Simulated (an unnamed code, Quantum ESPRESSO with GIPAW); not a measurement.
# Shieldings and field gradients in CaC2

The task is to compute NMR shifts of CaC2 site by site and to simulate its spectra.

Main program and level: Quantum ESPRESSO with GIPAW 8.0dev (patched build); DFT, PBE, plane-wave PAW (pslibrary 1.0.0 recipes), scalar-relativistic, GIPAW; a patched development version of the program.

**1. The starting structure**

Symmetry: R-3m, No. 166, trigonal system. Conventional cell: a = 3.889 Å, b = 3.889 Å, c = 11.862 Å, α = 90.00°, β = 90.00°, γ = 120.00°. Ca has 6 C at 2.62 Å nearest. Nearest to C lie 1 C at 1.25 Å and 3 Ca at 2.62 Å. Farther neighbours are not listed.

The cell is a computed entry of the Materials Project; it need not be the form that is stable at ambient conditions.

A relaxation of the atoms beforehand (unnamed code) moved none by more than 0.003 Å.

**2. The SCF step**

GIPAW is a response on top of the ground state, so the wavefunctions come first. Their errors pass straight into the induced current, hence the tight threshold. No empty states are asked for: the response is solved without them. The mesh has a spacing of 0.28 Å⁻¹ at most. The PAW files were made with ld1.x from the pslibrary 1.0.0 recipes, with GIPAW reconstruction switched on.

Input file scf.in:

```
&control
  calculation = 'scf'
  prefix = 'x'
  outdir = './tmp/'
  pseudo_dir = './'
/
&system
  ibrav = 0
  nat = 3
  ntyp = 2
  ecutwfc = 55
  ecutrho = 330
  nbnd = 9
/
&electrons
  conv_thr = 1.0d-10
  mixing_beta = 0.7
  electron_maxstep = 100
/
ATOMIC_SPECIES
  Ca 40.078 Ca.pbe-spn-kjpaw_psl.1.0.0-gipaw.UPF
  C 12.011 C.pbe-n-kjpaw_psl.1.0.0-gipaw.UPF
CELL_PARAMETERS angstrom
  1.94439798 1.12259870 3.95387478
  -1.94439798 1.12259870 3.95387478
  0.00000000 -2.24519740 3.95387478
ATOMIC_POSITIONS crystal
  Ca 0.00000000 -0.00000000 0.00000000
  C 0.44711609 0.44711609 0.44711609
  C 0.55288391 0.55288391 0.55288391
K_POINTS automatic
  7 7 7 0 0 0
```

Run with:

```
> mpirun -np 2 pw.x -nk 2 -in scf.in > scf.out
```

Log:

```text
using ibrav=0 with symmetry is DISCOURAGED, use correct ibrav instead

     bravais-lattice index     =            0
     lattice parameter (alat)  =       8.5923  a.u.
     unit-cell volume          =     349.4463 (a.u.)^3
     number of atoms/cell      =            3
     number of atomic types    =            2
     number of electrons       =        18.00
     number of Kohn-Sham states=            9
     kinetic-energy cutoff     =      55.0000  Ry
     charge density cutoff     =     330.0000  Ry
     scf convergence threshold =      1.0E-10
     mixing beta               =       0.7000
     number of iterations used =            8  plain     mixing
     Exchange-correlation= SLA-PW-PBX-PBC
                           (   1   4   3   4   0   0   0)
[...]
Ca               10.00    40.07800     Ca( 1.00)
     C                 4.00    12.01100     C ( 1.00)

     12 Sym. Ops., with inversion, found
[...]
number of k points=    44
[...]
Dense  grid:    35305 G-vectors     FFT dimensions: (  50,  50,  50)

     Smooth grid:    19259 G-vectors     FFT dimensions: (  45,  45,  45)

     Check: negative core charge=   -0.000008

     Initial potential from superposition of free atoms

     starting charge      17.9951, renormalised to      18.0000
     Starting wfcs are   16 randomized atomic wfcs

     Self-consistent Calculation

     iteration #  1     ecut=    55.00 Ry     beta= 0.70
     Davidson diagonalization with overlap
     ethr =  1.00E-02,  avg # of iterations =  2.0

     total energy              =    -170.16020433 Ry
     estimated scf accuracy    <       0.56587895 Ry

     iteration #  2     ecut=    55.00 Ry     beta= 0.70
     Davidson diagonalization with overlap
     ethr =  3.14E-03,  avg # of iterations =  3.3

     total energy              =    -170.35142128 Ry
     estimated scf accuracy    <       0.12168253 Ry

     iteration #  3     ecut=    55.00 Ry     beta= 0.70
     Davidson diagonalization with overlap
     ethr =  6.76E-04,  avg # of iterations =  4.7

     total energy              =    -170.38197467 Ry
     estimated scf accuracy    <       0.00979353 Ry

[...]
total energy              =    -170.39478456 Ry
[...]
iteration # 12     ecut=    55.00 Ry     beta= 0.70
     Davidson diagonalization with overlap
     ethr =  2.58E-11,  avg # of iterations =  8.2

     total energy              =    -170.39478457 Ry
     estimated scf accuracy    <          2.5E-09 Ry

     iteration # 13     ecut=    55.00 Ry     beta= 0.70
     Davidson diagonalization with overlap
     ethr =  1.41E-11,  avg # of iterations =  4.4

     End of self-consistent calculation
     [one-electron energies left out]

!    total energy              =    -170.39478457 Ry
     total all-electron energy =     -1513.193986 Ry
     estimated scf accuracy    <          7.8E-12 Ry

     The total energy is the sum of the following terms:
     one-electron contribution =     -32.69376982 Ry
     hartree contribution      =      22.63620330 Ry
     xc contribution           =     -21.20970061 Ry
     ewald contribution        =     -66.78258773 Ry
     one-center paw contrib.   =     -72.34492972 Ry

     convergence has been achieved in  13 iterations
[...]
JOB DONE.
```

It converged in 13 cycles to an estimated accuracy of 8e-12 Ry, on 44 irreducible k-points.

**3. Magnetic response**

A uniform field breaks periodicity, so gipaw.x applies it as a wave of small q and takes the limit. It solves for the first-order states, builds the induced current and gets the field at each nucleus by Biot–Savart; the PAW spheres add what the smooth waves miss near the nuclei. pawproj makes the reconstruction use the PAW data sets' own projectors.

Input file nmr.in:

```
&inputgipaw
  job = 'nmr'
  prefix = 'x'
  tmp_dir = './tmp/'
  restart_mode = 'from_scratch'
  verbosity = 'low'
  q_gipaw = 0.01
  spline_ps = .true.
  conv_threshold = 1.0d-14
  use_nmr_macroscopic_shape = .true.
  pawproj(1) = .true.
  pawproj(2) = .true.
/
```

Run with:

```
> mpirun -np 2 gipaw.x -nk 2 -in nmr.in > nmr.out
```

Log:

```text
[banner, memory and clock lines left out]
[a note of our patched build left out]

     Parallelizing q-star over 1 images

     IMPORTANT: XC functional enforced from input :
     Exchange-correlation= PBE
                           (   1   4   3   4   0   0   0)
     Any further DFT definition will be discarded
     Please, verify this is what you really want

     Check: negative core charge=   -0.000008
[...]
projs nearly linearly dependent: l=0  n1,n2= 1, 2  s=  0.99170024
[...]
WARNING: some symmetry operations do not permute x, y and z, so the susceptibility and the shape term are
     wrong: all shieldings move alike (in wurtzite BN nosym gave 13 and 6 ppm more at 3 and 6 points an axis).
     Run pw.x with nosym, and raise the mesh until the susceptibility stays

     alpha_pv=     78.1769 eV

     spline_ps is .false., expect some extrapolation errors

     q-space interpolation up to    66.00 Rydberg

     GIPAW job: nmr
     NMR macroscopic correction: yes
             0.6667          0.0000          0.0000
             0.0000          0.6667          0.0000
             0.0000          0.0000          0.6667
[...]
Computing the magnetic susceptibility     isolve=0    ethr=  0.1000E-13
     Starting from scratch
     k-point #    1 of    22      pool #  1
[...]
End of magnetic susceptibility calculation

     f-sum rule (1st term):
           -18.4146          0.0000          0.0000
             0.0000        -18.4146         -0.0000
             0.0000         -0.0000        -18.4037

     f-sum rule (2nd term):
            -0.3370         -0.0000          0.0000
             0.0000         -0.3370         -0.0000
            -0.0000         -0.0000         -0.3480

     f-sum rule (should be   -18.7518):
           -18.7516          0.0000          0.0000
             0.0000        -18.7516         -0.0000
             0.0000         -0.0000        -18.7516

[... susceptibilities left out ...]
     Contributions to the NMR chemical shifts: -------------------------------

     Macroscopic shape contribution in ppm:                    5.78
             5.5846          0.0000          0.0000
            -0.0000          5.5846          0.0000
             0.0000          0.0000          6.1803

     Core contribution in ppm:

     Atom  1  Ca  pos: (  0.000000  0.000000  0.000000)  core sigma:        1265.05
     Atom  2  C   pos: ( -0.000000 -0.000000  1.166412)  core sigma:         200.51
     Atom  3  C   pos: ( -0.000000  0.000000  1.442333)  core sigma:         200.51

     Bare contribution in ppm:

     Atom  1  Ca  pos: (  0.000000  0.000000  0.000000)  bare sigma:          86.10
[...]
Atom  2  C   pos: ( -0.000000 -0.000000  1.166412)  bare sigma:         -90.90
[...]
Atom  3  C   pos: ( -0.000000  0.000000  1.442333)  bare sigma:         -90.90
[...]
Diamagnetic contribution in ppm:

     Atom  1  Ca  pos: (  0.000000  0.000000  0.000000)  dia sigma:          -4.22
[...]
Atom  2  C   pos: ( -0.000000 -0.000000  1.166412)  dia sigma:           4.39
[...]
Atom  3  C   pos: ( -0.000000  0.000000  1.442333)  dia sigma:           4.39
[...]
Paramagnetic contribution in ppm:

     Atom  1  Ca  pos: (  0.000000  0.000000  0.000000)  para sigma:        -582.53
[...]
Atom  2  C   pos: ( -0.000000 -0.000000  1.166412)  para sigma:        -123.95
[...]
Atom  3  C   pos: ( -0.000000  0.000000  1.442333)  para sigma:        -123.95
[...]
Paramagnetic US occ-occ contribution in ppm:

     Atom  1  Ca  pos: (  0.000000  0.000000  0.000000)  para_oo sigma:          -0.18
[...]
Atom  2  C   pos: ( -0.000000 -0.000000  1.166412)  para_oo sigma:          -0.48
[...]
Atom  3  C   pos: ( -0.000000  0.000000  1.442333)  para_oo sigma:          -0.48
[...]
Paramagnetic US L_R Q_R contribution in ppm:

     Atom  1  Ca  pos: (  0.000000  0.000000  0.000000)  para_lq sigma:         274.52
[...]
Atom  2  C   pos: ( -0.000000 -0.000000  1.166412)  para_lq sigma:         -21.70
[...]
Atom  3  C   pos: ( -0.000000  0.000000  1.442333)  para_lq sigma:         -21.70
[...]
Total NMR chemical shifts in ppm: ---------------------------------------
     (adopting the Simpson convention for anisotropy and asymmetry)-----------

     Atom  1  Ca  pos: (  0.000000  0.000000  0.000000)  Total sigma:        1044.53
          1068.0791         -0.0000          0.0000
            -0.0000       1068.0791         -0.0000
            -0.0000         -0.0000        997.4465

     Ca      1    anisotropy:    -70.63    eta:    0.0000
[...]
Atom  2  C   pos: ( -0.000000 -0.000000  1.166412)  Total sigma:         -26.34
          -142.8279          0.0000         -0.0000
             0.0000       -142.8279         -0.0000
            -0.0000         -0.0000        206.6486

     C       2    anisotropy:    349.48    eta:    0.0000
[...]
Atom  3  C   pos: ( -0.000000  0.000000  1.442333)  Total sigma:         -26.34
[... its tensor is left out ...]
```

The f-sum rule is met to 2.0e-4 of 18.8 (0.001 %). Converged shieldings require that this miss be small, but a small miss does not prove them. gipaw.x warns that with these symmetry operations the susceptibility and the shape term are unreliable; the other terms are not touched.

From the symmetric part of each tensor, with principal values σ11 ≤ σ22 ≤ σ33: σ_iso is their mean, the span is σ33 − σ11 and the skew 3(σ_iso − σ22)/span. (gipaw.x prints an anisotropy in another convention.)

| site | atom no. | atoms in cell | σ_iso (ppm) | span (ppm) | skew |
| --- | --- | --- | --- | --- | --- |
| Ca | 1 | 1 | 1039 | 71 | -1.00 |
| C | 2 | 2 | -32.1 | 348.9 | 1.00 |

The printed totals hold a macroscopic shape term of 5.8 ppm, which is taken off the shieldings here and below (some reference lines add a sphere's term back, as they say). It is the term of a spherical sample, from the valence susceptibility, a rough estimate, since the susceptibility converges slowly and lacks part of the PAW terms, above all in hexagonal and trigonal cells. Differences within the crystal don't depend on it, but shieldings of different compounds can't be compared to better than a few ppm without it.

An axis of order three or more runs through Ca and C, so two principal values coincide and the skew is ±1. In this run the largest span is that of C (site symmetry 3m), with principal values -148.4, -148.4 and 200.5 ppm. On C the most shielded direction lies along its short bond to C: a field along the bond can't mix the bonding orbital with those across it, so the paramagnetic term is smallest there.

**4. Field gradients**

43Ca has a quadrupole moment, which couples to the field gradient and broadens the lines. The gradient is a property of the ground-state density and needs no response; it is taken from a second code that counts the whole PAW charge. C_Q = eQV_zz/h, with Q = -0.0408 barn for 43Ca.

This step: DFT, PBE, plane-wave PAW, default files (PAW set soft_2), scalar-relativistic, field gradients (unnamed code), on the same atoms.

Input file input.yaml:

```yaml
crystal:
  lattice:
    - [1.9443979843, 1.1225986996, 3.9538747767]
    - [-1.9443979843, 1.1225986996, 3.9538747767]
    - [0.0, -2.2451973993, 3.9538747767]
  atoms:
    - { symbol: Ca, position: [0.0, 0.0, 0.0] }
    - { symbol: C, position: [0.4471160938, 0.4471160938, 0.4471160938] }
    - { symbol: C, position: [0.5528839062, 0.5528839062, 0.5528839062] }
kpoints:
  mp_grid: { grid: [7, 7, 7] }
scf:
  occupations: { method: fixed }
hamiltonian:
  xc: pbe
output:
  forces: false
  stress: false
  efg: { quadrupole_moments_barn: { Ca: -0.0408 } }
  write_density: true
  write_potential: true
  elf: true
  volumetric_format: npy
```

Run with:

```
> dft run input.yaml --threads 2 --pin off --max-ram 4096MiB --backend cpu --events-out ev --progress --plain --runs-dir out
```

Log:

```text
[... set-up, SCF cycles and energies left out ...]
--- PAW observables at the nuclei: V_zz in 10²¹ V/m², potentials from the cell's mean, atoms counted from 1 ---
  atom   1  Ca V_zz =    +2.356388   η = 0.0000   by run symmetry: allowed   C_q = -2.3247 MHz
  atom   2  C  V_zz =    -6.320895   η = 0.0000   by run symmetry: allowed
  atom   3  C  V_zz =    -6.320895   η = 0.0000   by run symmetry: allowed
--- Band table (eV; the first three rows and the last of 44) ---
  k-point 0: bands = ["-34.9630", "-16.0256", "-15.8914", "-15.8914", "-8.2933", "1.3123", "1.4816", "3.4327", "3.4327", "7.3428", "7.3428", "8.5378", "9.7682"]
  k-point 1: bands = ["-34.9607", "-16.0235", "-15.9221", "-15.8969", "-8.2244", "0.9719", "1.7315", "3.1962", "3.2778", "7.5486", "7.6127", "8.9132", "9.7552"]
  k-point 2: bands = ["-34.9557", "-16.0219", "-15.9866", "-15.9093", "-8.0673", "0.5719", "1.7642", "2.9538", "2.9712", "8.0780", "8.3246", "9.5501", "10.0631"]
  k-point 43: bands = ["-34.9591", "-16.0718", "-15.9205", "-15.8984", "-8.0248", "-0.7047", "2.5815", "2.7607", "4.0453", "9.2592", "9.7962", "9.8840", "10.0754"]

[the lines on potentials at the nuclei are left out]
```

The job ended after 1.2 s (2 threads; peak memory 0.32 GiB; 2.1 s of CPU time).

gipaw.x (job efg) gives them too; on PAW files it lacks the augmentation charge of neighbouring atoms. V_zz in 10²¹ V/m²:

| site | unnamed code | gipaw.x | η_Q, first | η_Q, second |
| --- | --- | --- | --- | --- |
| Ca | 2.356 | 2.412 | 0.00 | 0.00 |
| C | -6.321 | -7.267 | 0.00 | 0.00 |

Among gradients over 0.05 the ratio is farthest from one on C, by 15 %; the first column is used below.

Among nuclei of half-integer spin the second-order effect is largest for 43Ca on Ca (spin 7/2, C_Q -2.32 MHz): at 9.4 T it moves the centre of gravity of the MAS line by -19 ppm from δ_iso, and by a quarter of that at twice the field, by δ_Q = −(3/40)(C_Q/ν0)²(1 + η²/3)[I(I+1) − 3/4]/[I²(2I−1)²] × 10⁶ ppm with ν0 = 27.0 MHz.

**5. From shieldings to shifts**

Spectra are read against a reference compound, and shifts rise as shieldings fall. A slope other than one corrects for the functional's tendency to overstate or understate differences of shielding.

To turn shieldings into shifts, lines fitted to measured solids are used. 13C: δ = (172.7 − σ) / 1.041, zero at TMS, fitted to 5 measured values, from C, C3H4O4 and SiC, with a scatter of 1.3 ppm r.m.s., with σ taken with the shape term of a sphere (5.8 ppm here). Kinds of site that fitted badly were split off after the misses were seen, so the scatter is that of the points kept.

Covalently bonded atoms count as neighbours within 1.18 times the sum of their radii. Otherwise a cation's neighbours lie within 1.2 times its shortest bond (1.3 for large cations, each anion's radius taken off where they differ), and an anion's are the cations that count it.

| site | atom no. | atoms in cell | surroundings | bonds (Å) | δ_iso (ppm) | C_Q (MHz) | η_Q |
| --- | --- | --- | --- | --- | --- | --- | --- |
| Ca | 1 | 1 | CaC6 | 2.620 | - | -2.32 | 0.00 |
| C | 2 | 2 | 1 C neighbour | 1.255 | 191.2 | - | - |

Simulated spectrum: 13C MAS at 30 kHz, 20 T (214.2 MHz), lines broadened by 1.4 ppm; rigid lattice, with dipolar and J couplings left out. Its lines over 1.5 % of the strongest:

| δ (ppm) | area |
| --- | --- |
| 471.4 | 0.02 |
| 331.3 | 0.24 |
| 191.2 | 1.00 |
| 51.1 | 0.15 |
| -89.0 | 0.06 |

Spinning sidebands lie 140.1 ppm apart.

Simulated spectrum: 43Ca fast MAS, 11.7 T (33.6 MHz), central transition to second order, lines broadened by 3 ppm; the axis counts ppm from the isotropic position of Ca, as −Δσ; rigid lattice, with dipolar and J couplings and satellite transitions left out.

offset (ppm), intensity and a bar:
```
      8.7       0.00 
      7.1       0.00 
      5.4       0.01 
      3.8       0.01 
      2.3       0.01 
      0.7       0.02 #
     -0.9       0.05 #
     -2.4       0.19 ######
     -4.1       0.73 ######################
     -5.4       1.00 ##############################
     -5.7       0.99 ##############################
     -7.2       0.79 ########################
     -8.8       0.64 ###################
    -10.4       0.58 ##################
    -12.0       0.56 #################
    -13.5       0.57 #################
    -15.2       0.61 ##################
    -16.8       0.73 ######################
    -18.0       0.82 #########################
    -18.3       0.82 ########################
    -19.9       0.49 ###############
    -21.5       0.18 #####
    -23.0       0.11 ###
    -24.7       0.10 ###
    -26.3       0.09 ###
    -27.9       0.08 ##
    -29.4       0.07 ##
    -31.0       0.03 #
    -32.6       0.01 
    -34.1       0.00 
    -35.8       0.00 
    -37.4       0.00 
    -38.9       0.00 
    -40.5       0.00 
    -42.1       0.00 
    -43.6       0.00
```

Most prominent maxima (ppm: height): -5.4: 1.00, -18.0: 0.82.

**6. What the settings change**

Each row names what was changed: the structure as given shows what the relaxation did; another cutoff tests the basis; another functional shows how far the paramagnetic term hangs on the exchange-correlation form; the other centring of the mesh tests the sampling.

Changes of σ_iso (ppm) against the run above (PBE, cutoffs 55 and 330 Ry, mesh 7×7×7).

| run | f-sum miss | Ca | C |
| --- | --- | --- | --- |
| structure as given | 2.0e-4 | +0.0 | -0.3 |
| cutoffs 35 and 330 Ry (coarse on purpose) | 0.0074 | -2.1 | -1.6 |
| Wu-Cohen | 3.0e-4 | -11.1 | -1.2 |
| mesh shifted | 2.0e-4 | -0.0 | -0.0 |

The largest move is -11.1 ppm, on Ca, from Wu-Cohen.

**7. Summary of results**

- 13C shift: 191.2 ppm
- 43Ca shielding without shape term: 1039 ppm
- 43Ca size of C_Q: 2.32 MHz

What this shows: 13C has one site (1 C neighbour), with isotropic shift 191.2 ppm. A finer mesh and a higher cutoff were not carried through on these files; the other centring of the mesh moves shieldings by 0.0 ppm at most, a guide to the sampling error. The cheaper run with cutoffs 35 and 330 Ry is off by 1.6 ppm on C, and by 2.2 ppm at most. The largest change with the functional is 11.1 ppm in absolute shielding; part of that drops out once each functional has its own reference line. This build of gipaw.x prints that it is not audited and that its numbers are no references by themselves. It also reports spline_ps as false although the input sets it; why was not traced. The sphere term behind these shifts is unreliable in hexagonal and trigonal cells, by up to a few ppm. pw.x warned of eigenvalues not converged in some cycles of 2 ground-state runs, which then met the threshold.

[Banner, clock, file and message-heading lines were taken out of the pw.x and gipaw.x logs.]

[Logs are printed without paths, hosts, clocks, repeated set-up lines and the standing remarks that a program may print on its own settings, such as how far it seeks lower states.]

[Hosts, paths, dates, database ids (printed as entryN), source tags and the programs' standing remarks are cut or masked in the printed files.]

[Where no reference line passes its bar on scatter, no shift is given, so a measured shift of this compound may stand uncompared.]
